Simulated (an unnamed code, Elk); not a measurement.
# Polarisability and absorbance of two-dimensional TiI2 (model structure), part 2 of 2

Aim: how much light one layer of TiI2 (model structure) absorbs, and at which energies. The structure is a model built here, which may or may not match a known phase. The cell is first relaxed with the unnamed code.

Elk 11.2.3 (patched build); DFT, PBE, all-electron APW+lo, Dirac cores, scalar-relativistic bands, independent-particle optical response without local fields.

So far: Starting point; Relaxation.

## Step 3: Ground state

The self-consistent density comes first; it also tells whether there is a gap, which decides the occupations and the need for a Drude term.

This step: DFT, PBE, all-electron APW+lo, Dirac cores, scalar-relativistic bands, ground state (Elk 11.2.3 (patched build)).

The cell differs from the one that the last finished run ended in (c 30.847 → 19.246 Å).

elk.in reads:

```
tasks
  0
  120

xctype
  20

nempty
  30

lorbcnd
  .true.

rgkmax
  7.0

swidth
  0.0018375

maxscl
  100

epsengy
  1e-05

sppath
  './'

avec
  7.270875711795 0.000000000000 0.000000000000
  -3.635437855898 6.296763074174 0.000000000000
  0.000000000000 0.000000000000 36.369668994548

atoms
  2
  'I.in'
  2
  0.000000000000 0.000000000000 0.591687576800   0.000 0.000 0.000
  0.666666666667 0.333333333333 0.408312423200   0.000 0.000 0.000
  'Ti.in'
  1
  0.333333333333 0.666666666667 0.500000000000   0.000 0.000 0.000

ngridk
  17 17 1
```

Started as:

```sh
> OMP_NUM_THREADS=4 elk
```

Numbers of over 12 decimals in the logs are rounded to 6 here.

Output:

```text
┌─────────────────────────┐
│ Elk code version 11.2.3 │
└─────────────────────────┘

All units are atomic (Hartree, Bohr, etc.)

┌─────────────────────────────────────────────────┐
│ Ground-state run starting from atomic densities │
└─────────────────────────────────────────────────┘

Lattice vectors :
   7.270875712       0.000000000       0.000000000
  -3.635437856       6.296763074       0.000000000
   0.000000000       0.000000000       36.36966899

Reciprocal lattice vectors :
  0.8641579854      0.4989218455      -0.000000000
   0.000000000      0.9978436910       0.000000000
   0.000000000      -0.000000000      0.1727589357

Unit cell volume      :    1665.111890
Brillouin zone volume :   0.1489690963

Muffin-tin inner radius fraction :   0.1000000000E-01

Nuclei treated as point charges

Species : 1 (I)
 parameters loaded from : I.in
 name : iodine
 nuclear charge    :   -53.00000000
 electronic charge :    53.00000000
 atomic mass :    231332.6972
 muffin-tin radius :    2.600000000
 number of radial points in muffin-tin :   1193
 inner part over the whole radius :   0.9964907323E-02
 number on inner part of muffin-tin    :    851
 approximate nuclear radius :   0.9002358621E-04
 number of mesh points to nuclear radius :    431
 atomic positions (lattice), magnetic fields (Cartesian) :
  1 :  -0.33333333  0.33333333  0.09168758    0.00000000  0.00000000  0.00000000
  2 :   0.33333333 -0.33333333 -0.09168758    0.00000000  0.00000000  0.00000000

Species : 2 (Ti)
 parameters loaded from : Ti.in
 name : titanium
 nuclear charge    :   -22.00000000
 electronic charge :    22.00000000
 atomic mass :    87256.20317
 muffin-tin radius :    2.400000000
 number of radial points in muffin-tin :    993
 inner part over the whole radius :   0.9985722337E-02
 number on inner part of muffin-tin    :    699
 approximate nuclear radius :   0.6805665174E-04
 number of mesh points to nuclear radius :    325
 atomic positions (lattice), magnetic fields (Cartesian) :
  1 :   0.00000000  0.00000000  0.00000000    0.00000000  0.00000000  0.00000000

Total number of atoms per unit cell :    3
Total muffin-tin volume :    205.1501891
 ratio of muffin-tin to unit cell volume :   0.1232050472

Spin treatment :
 spin-unpolarised

Number of Bravais lattice symmetries :   24
Number of crystal symmetries         :   12
Crystal has inversion symmetry
Real symmetric eigensolver will be used

k-point grid :     17    17     1
k-point offset :    0.000000000       0.000000000       0.000000000
k-point set is reduced with full crystal symmetry group
Total number of k-points :       33

Muffin-tin radius times maximum |G+k| :    7.000000000
 using average radius
Maximum |G+k| for APW functions       :    2.763157895
Maximum (1/2)|G+k|²                   :    3.817520776
Maximum |G| for potential and density :    12.00000000
Constant for pseudocharge density :    8
 order of it for each species :   15  15
 order of it for pair densities of each species (exact exchange by exxq0 0: 15) :   10   8
Radial integration step length :    1

G-vector grid sizes :     28    28   140
Number of G-vectors :    48451

Maximum angular momentum used for
 APW functions            :    8
 outer part of muffin-tin :    6
 inner part of muffin-tin :    2

Total nuclear charge    :   -128.0000000
Total core charge       :    82.00000000
Total valence charge    :    46.00000000
Total excess charge     :    0.000000000
Total electronic charge :    128.0000000

Effective Wigner radius, rₛ :    1.458976447

Number of empty states         :     90
Total number of valence states :    114
Total number of core states    :     82

Conduction state local-orbitals added automatically
Third-order local-orbitals added for an l without core states : F
Total number of local-orbitals :    190

Exchange-correlation functional :     20     0     0
 Perdew-Burke-Ernzerhof, Phys. Rev. Lett. 77, 3865 (1996)
 gradient requirement :    1
 generalised gradient approximation (GGA)

Smearing type :    3
 Fermi-Dirac
Smearing width :   0.1837500000E-02
Effective electronic temperature (K) :    580.2366081

Mixing type :    3
 Broyden mixing, J. Phys. A: Math. Gen. 17, L317 (1984)

Kohn-Sham potential initialised from atomic data

┌──────────────────────────────┐
│ Self-consistent loop started │
└──────────────────────────────┘

┌─────────────────┐
│ Loop number : 1 │
└─────────────────┘

Energies :
 Fermi                       :    -0.88558673787551E-01
 sum of occupied eigenvalues :     -9211.7631917099
 electron kinetic            :      15951.360893733
 core electron kinetic       :      15505.279072049
 Coulomb                     :     -30638.950646126
 Coulomb potential           :     -24618.941061233
 nuclear-nuclear             :      1944.6241665151
 electron-nuclear            :     -40557.108838975
 Hartree                     :      7973.5340263344
 Madelung                    :     -18329.480115509
 xc potential                :     -544.18302420972
 exchange                    :     -398.84474837517
 correlation                 :     -6.702713
 electron entropic           :    -0.82003037212957E-03
 total energy                :     -15093.138034120

Density of states at Fermi energy :    72.84202254
 (states/Hartree/unit cell)

Estimated indirect band gap :   0.5947403106E-03
 from k-point 31 to k-point 29
Estimated direct band gap   :   0.6115032180E-02
 at k-point 10

Charges :
 core                        :    82.00000000
 valence                     :    46.00000000
 interstitial                :    5.861126604
 muffin-tins (core leakage)
  species : 1 (I)
   atom 1                    :    50.78360298     (  0.2043771881E-03)
   atom 2                    :    50.78360298     (  0.2043771881E-03)
  species : 2 (Ti)
   atom 1                    :    20.57166743     ( -0.2204228124E-06)
 total in muffin-tins        :    122.1388734
 total calculated charge     :    127.9992189
 total charge                :    128.0000000
 error                       :   0.7810772612E-03

┌─────────────────┐
│ Loop number : 2 │
└─────────────────┘

Energies :
 Fermi                       :    -0.85945880541212E-01
 sum of occupied eigenvalues :     -9211.6193578206
 electron kinetic            :      15951.446088272
 core electron kinetic       :      15505.286549619
 Coulomb                     :     -30638.972958616
 Coulomb potential           :     -24619.473830685
 nuclear-nuclear             :      1944.6241665151
 electron-nuclear            :     -40556.617743931
 Hartree                     :      7973.0206188000
 Madelung                    :     -18329.236043274
 xc potential                :     -543.59161540705
 exchange                    :     -398.84050487826
 correlation                 :     -6.702447
 electron entropic           :    -0.82553123062172E-03
 total energy                :     -15093.070648188

Density of states at Fermi energy :    73.48003150
 (states/Hartree/unit cell)

Estimated indirect band gap :   0.6801829339E-03
 from k-point 31 to k-point 29
Estimated direct band gap   :   0.6057873937E-02
 at k-point 10

Charges :
 core                        :    82.00000000
 valence                     :    46.00000000
 interstitial                :    5.863804772
 muffin-tins (core leakage)
  species : 1 (I)
   atom 1                    :    50.79354485     (  0.2042659872E-03)
   atom 2                    :    50.79354485     (  0.2042659872E-03)
  species : 2 (Ti)
   atom 1                    :    20.54910553     ( -0.2204230647E-06)
 total in muffin-tins        :    122.1361952
 total calculated charge     :    127.9992278
 total charge                :    128.0000000
 error                       :   0.7722261287E-03

RMS change in Kohn-Sham potential (target) :   0.2326623389     (  0.1000000000E-05)
Absolute change in total energy (target)   :   0.6738593203E-01 (  0.1000000000E-04)

[... 13 loops left out ...]

┌──────────────────┐
│ Loop number : 16 │
└──────────────────┘

Energies :
 Fermi                       :     0.32046250040156E-02
 sum of occupied eigenvalues :     -9203.0021507232
 electron kinetic            :      15952.996399995
 core electron kinetic       :      15504.518902033
 Coulomb                     :     -30639.434745520
 Coulomb potential           :     -24626.950276939
 nuclear-nuclear             :      1944.6241665151
 electron-nuclear            :     -40549.957220170
 Hartree                     :      7965.8983081341
 Madelung                    :     -18325.959607051
 xc potential                :     -529.04827377919
 exchange                    :     -398.86981757290
 correlation                 :     -6.697322
 electron entropic           :    -0.99858959542107E-03
 total energy                :     -15092.006483710

Density of states at Fermi energy :    91.11886548
 (states/Hartree/unit cell)

Estimated indirect band gap :   0.1124146357E-02
 from k-point 24 to k-point 30
Estimated direct band gap   :   0.5312291426E-02
 at k-point 10

Charges :
 core                        :    82.00000000
 valence                     :    46.00000000
 interstitial                :    5.774141309
 muffin-tins (core leakage)
  species : 1 (I)
   atom 1                    :    50.99062990     (  0.2009209886E-03)
   atom 2                    :    50.99062990     (  0.2009209886E-03)
  species : 2 (Ti)
   atom 1                    :    20.24459889     ( -0.2204270277E-06)
 total in muffin-tins        :    122.2258587
 total calculated charge     :    127.9993375
 total charge                :    128.0000000
 error                       :   0.6625360276E-03

RMS change in Kohn-Sham potential (target) :   0.6577625287E-07 (  0.1000000000E-05)
Absolute change in total energy (target)   :   0.1371028702E-05 (  0.1000000000E-04)

Convergence targets achieved

┌──────────────────┐
│ Loop number : 17 │
└──────────────────┘

Energies :
 Fermi                       :     0.32046228040586E-02
 sum of occupied eigenvalues :     -9203.0021511492
 electron kinetic            :      15952.996401261
 core electron kinetic       :      15504.518903659
 Coulomb                     :     -30639.434745774
 Coulomb potential           :     -24626.950278060
 nuclear-nuclear             :      1944.6241665151
 electron-nuclear            :     -40549.957219509
 Hartree                     :      7965.8983072202
 Madelung                    :     -18325.959606744
 xc potential                :     -529.04827435012
 exchange                    :     -398.86981757614
 correlation                 :     -6.697322
 electron entropic           :    -0.99858972840818E-03
 total energy                :     -15092.006482701

Density of states at Fermi energy :    91.11888067
 (states/Hartree/unit cell)

Estimated indirect band gap :   0.1124146730E-02
 from k-point 24 to k-point 30
Estimated direct band gap   :   0.5312289718E-02
 at k-point 10

Charges :
 core                        :    82.00000000
 valence                     :    46.00000000
 interstitial                :    5.774141276
 muffin-tins (core leakage)
  species : 1 (I)
   atom 1                    :    50.99062992     (  0.2009209894E-03)
   atom 2                    :    50.99062992     (  0.2009209894E-03)
  species : 2 (Ti)
   atom 1                    :    20.24459889     ( -0.2204266014E-06)
 total in muffin-tins        :    122.2258587
 total calculated charge     :    127.9993375
 total charge                :    128.0000000
 error                       :   0.6625362888E-03

┌──────────────────────────────┐
│ Self-consistent loop stopped │
└──────────────────────────────┘

Warning : core states of species 1 leak from the muffin-tin :   0.2009209894E-03

Wrote STATE.OUT
```

Read-outs, printed or worked out from the files:

| Quantity | Value |
| --- | --- |
| total energy | -15092 Ha |
| Fermi energy | 0.08720 eV |
| DOS at the Fermi level | 3.349 states/eV/cell |

There are states at the Fermi level within the smearing, so the occupations stay smeared and the carriers get a Drude term.

## Step 4: Independent particles

The spectrum is a sum over vertical transitions between filled and empty bands at the fixed density, so many empty bands are needed.

This step: DFT, PBE, all-electron APW+lo, Dirac cores, scalar-relativistic bands, independent-particle optical response without local fields (Elk 11.2.3 (patched build)).

elk.in, as its differences from that of step 3:

```diff
@@ -1,4 +1,10 @@
 tasks
-  0
-  120
+  121
+
+optcomp
+  1 1
+  3 3
+
+intraband
+  .true.
 
@@ -17,9 +23,7 @@
 swidth
-  0.0018375
+  0.0073499
 
-maxscl
-  100
-
-epsengy
-  1e-05
+wplot
+  400 100 0
+  0.0 0.55124
```

Started as:

```sh
> OMP_NUM_THREADS=4 elk
```

Output:

```text
┌─────────────────────────────────┐
│ Elk code version 11.2.3 started │
└─────────────────────────────────┘

Info(readinput): the functional depends on the density's gradient
 muffin-tin radial points multiplied by    2.00000
 (not where nrmtscf is given)

┌────────────────────┐
│ Current task : 121 │
└────────────────────┘

Info(findsymcrys): atomic basis shift (lattice) :
  0.6666666667      0.3333333333      0.5000000000
See GEOMETRY.OUT for new atomic positions

Info(dielectric):
 dielectric tensor written to EPSILON_ij.OUT
 optical conductivity written to SIGMA_ij.OUT
 plasma frequency written to PLASMA_ij.OUT
 for components
  i = 1, j = 1
  i = 3, j = 3

┌──────────────────┐
│ Elk code stopped │
└──────────────────┘
```

Read-outs, printed or worked out from the files:

| Property | Result |
| --- | --- |
| strongest absorbance peak | 9.204 eV |
| peak absorbance | 15.46 % |

Absorbance of the free sheet, E ∥ x against photon energy; read off at these points:

| photon energy (eV) | absorbance of the free sheet, E ∥ x (%) |
| --- | --- |
| 0.50 | 6.22 |
| 1.00 | 2.27 |
| 1.50 | 1.55 |
| 2.00 | 1.16 |
| 2.50 | 1.19 |
| 3.00 | 1.32 |
| 3.50 | 3.08 |
| 4.00 | 5.98 |
| 4.50 | 10.2 |
| 4.76 | 11.6 |
| 5.00 | 10.6 |
| 5.50 | 9.35 |
| 6.00 | 8.45 |
| 6.50 | 10.0 |
| 7.00 | 13.6 |
| 7.50 | 14.1 |
| 8.00 | 14.9 |
| 8.50 | 13.2 |
| 9.00 | 14.4 |
| 9.19 | 15.5 |
| 9.50 | 13.7 |
| 10.00 | 12.2 |
| 10.50 | 11.3 |
| 11.00 | 9.02 |
| 11.50 | 8.42 |
| 12.00 | 6.63 |
| 12.50 | 6.09 |
| 13.00 | 4.97 |
| 13.50 | 4.69 |
| 14.00 | 3.91 |
| 14.50 | 4.05 |

The Im polarisability per area, E ∥ x by photon energy; read off at these points:

photon energy (eV), Im polarisability per area, E ∥ x (Å) and a bar:
```
     0.50       21.0 ##############################
     1.00        3.7 #####
     1.50        1.6 ##
     2.00        0.9 #
     2.50        0.8 
     3.00        0.7 
     3.50        1.4 #
     4.00        2.5 ###
     4.50        4.0 #####
     4.72        4.4 ######
     5.00        3.7 #####
     5.50        3.0 ####
     6.00        2.4 ###
     6.50        2.7 ###
     7.00        3.6 #####
     7.09        3.7 #####
     7.50        3.5 ####
     8.00        3.5 ####
     8.50        2.8 ###
     9.00        3.0 ####
     9.19        3.2 ####
     9.50        2.6 ###
    10.00        2.2 ###
    10.50        1.9 ##
    11.00        1.4 #
    11.50        1.3 #
    12.00        0.9 #
    12.50        0.8 #
    13.00        0.6 
    13.50        0.6 
    14.00        0.5 
    14.50        0.5
```

Re polarisability per area, E ∥ x against photon energy:

| photon energy (eV) | Re polarisability per area, E ∥ x (Å) |
| --- | --- |
| 0.5 | -27.8 |
| 1.0 | -6.71 |
| 1.5 | -1.88 |
| 2.0 | 0.213 |
| 2.5 | 1.30 |
| 3.0 | 2.22 |
| 3.5 | 3.34 |
| 4.0 | 3.25 |
| 4.5 | 2.99 |
| 5.0 | 0.894 |
| 5.5 | 0.573 |
| 6.0 | 1.06 |
| 6.5 | 1.03 |
| 7.0 | 1.23 |
| 7.5 | 0.399 |
| 8.0 | -0.239 |
| 8.5 | -0.508 |
| 9.0 | -0.558 |
| 9.5 | -1.35 |
| 10.0 | -1.36 |
| 10.5 | -1.53 |
| 11.0 | -1.58 |
| 11.5 | -1.46 |
| 12.0 | -1.33 |
| 12.5 | -1.24 |
| 13.0 | -1.15 |
| 13.5 | -1.05 |
| 14.0 | -0.938 |
| 14.5 | -0.837 |

## Step 5: Results

- strongest absorbance peak: 9.20 eV
- peak absorbance: 15.5 %

What this shows: At this level (PBE, independent particles) the TiI2 sheet is metallic or nearly so and absorbs 1.2 % of green light at normal incidence. In the base run the highest peak of the absorbance, the carriers’ rise at the lowest energies apart, is 15.5 % of normally incident light, at 9.20 eV (E ∥ x, up to 15 eV). The carriers' damping of 0.2 eV is typed, not computed; it shapes the response at the lowest energies. The run has no spin polarisation; magnetic order or correlation, untested here, could change the spectrum. Spin-orbit coupling is left out although heavy atoms are present. The sum runs over mesh points, so small or evenly spaced maxima can still be ripples of the mesh. In the base run the cell is 19.2 Å high, and the in-plane polarisability is (ε − 1) times that height over 4π; a run in another cell uses its own height. Besides steps told in other documents, this task had 1 step that ran out of time; those not told in a step above aren't shown.

[Machine, clock and banner lines and Python warnings are left out of the logs.]

[Logs are printed without paths, hosts, clocks, repeated set-up lines and the standing remarks that a program may print on its own settings, such as how far it seeks lower states.]

[Hosts, paths, dates, database ids (printed as entryN), source tags and the programs' standing remarks are cut or masked in the printed files.]
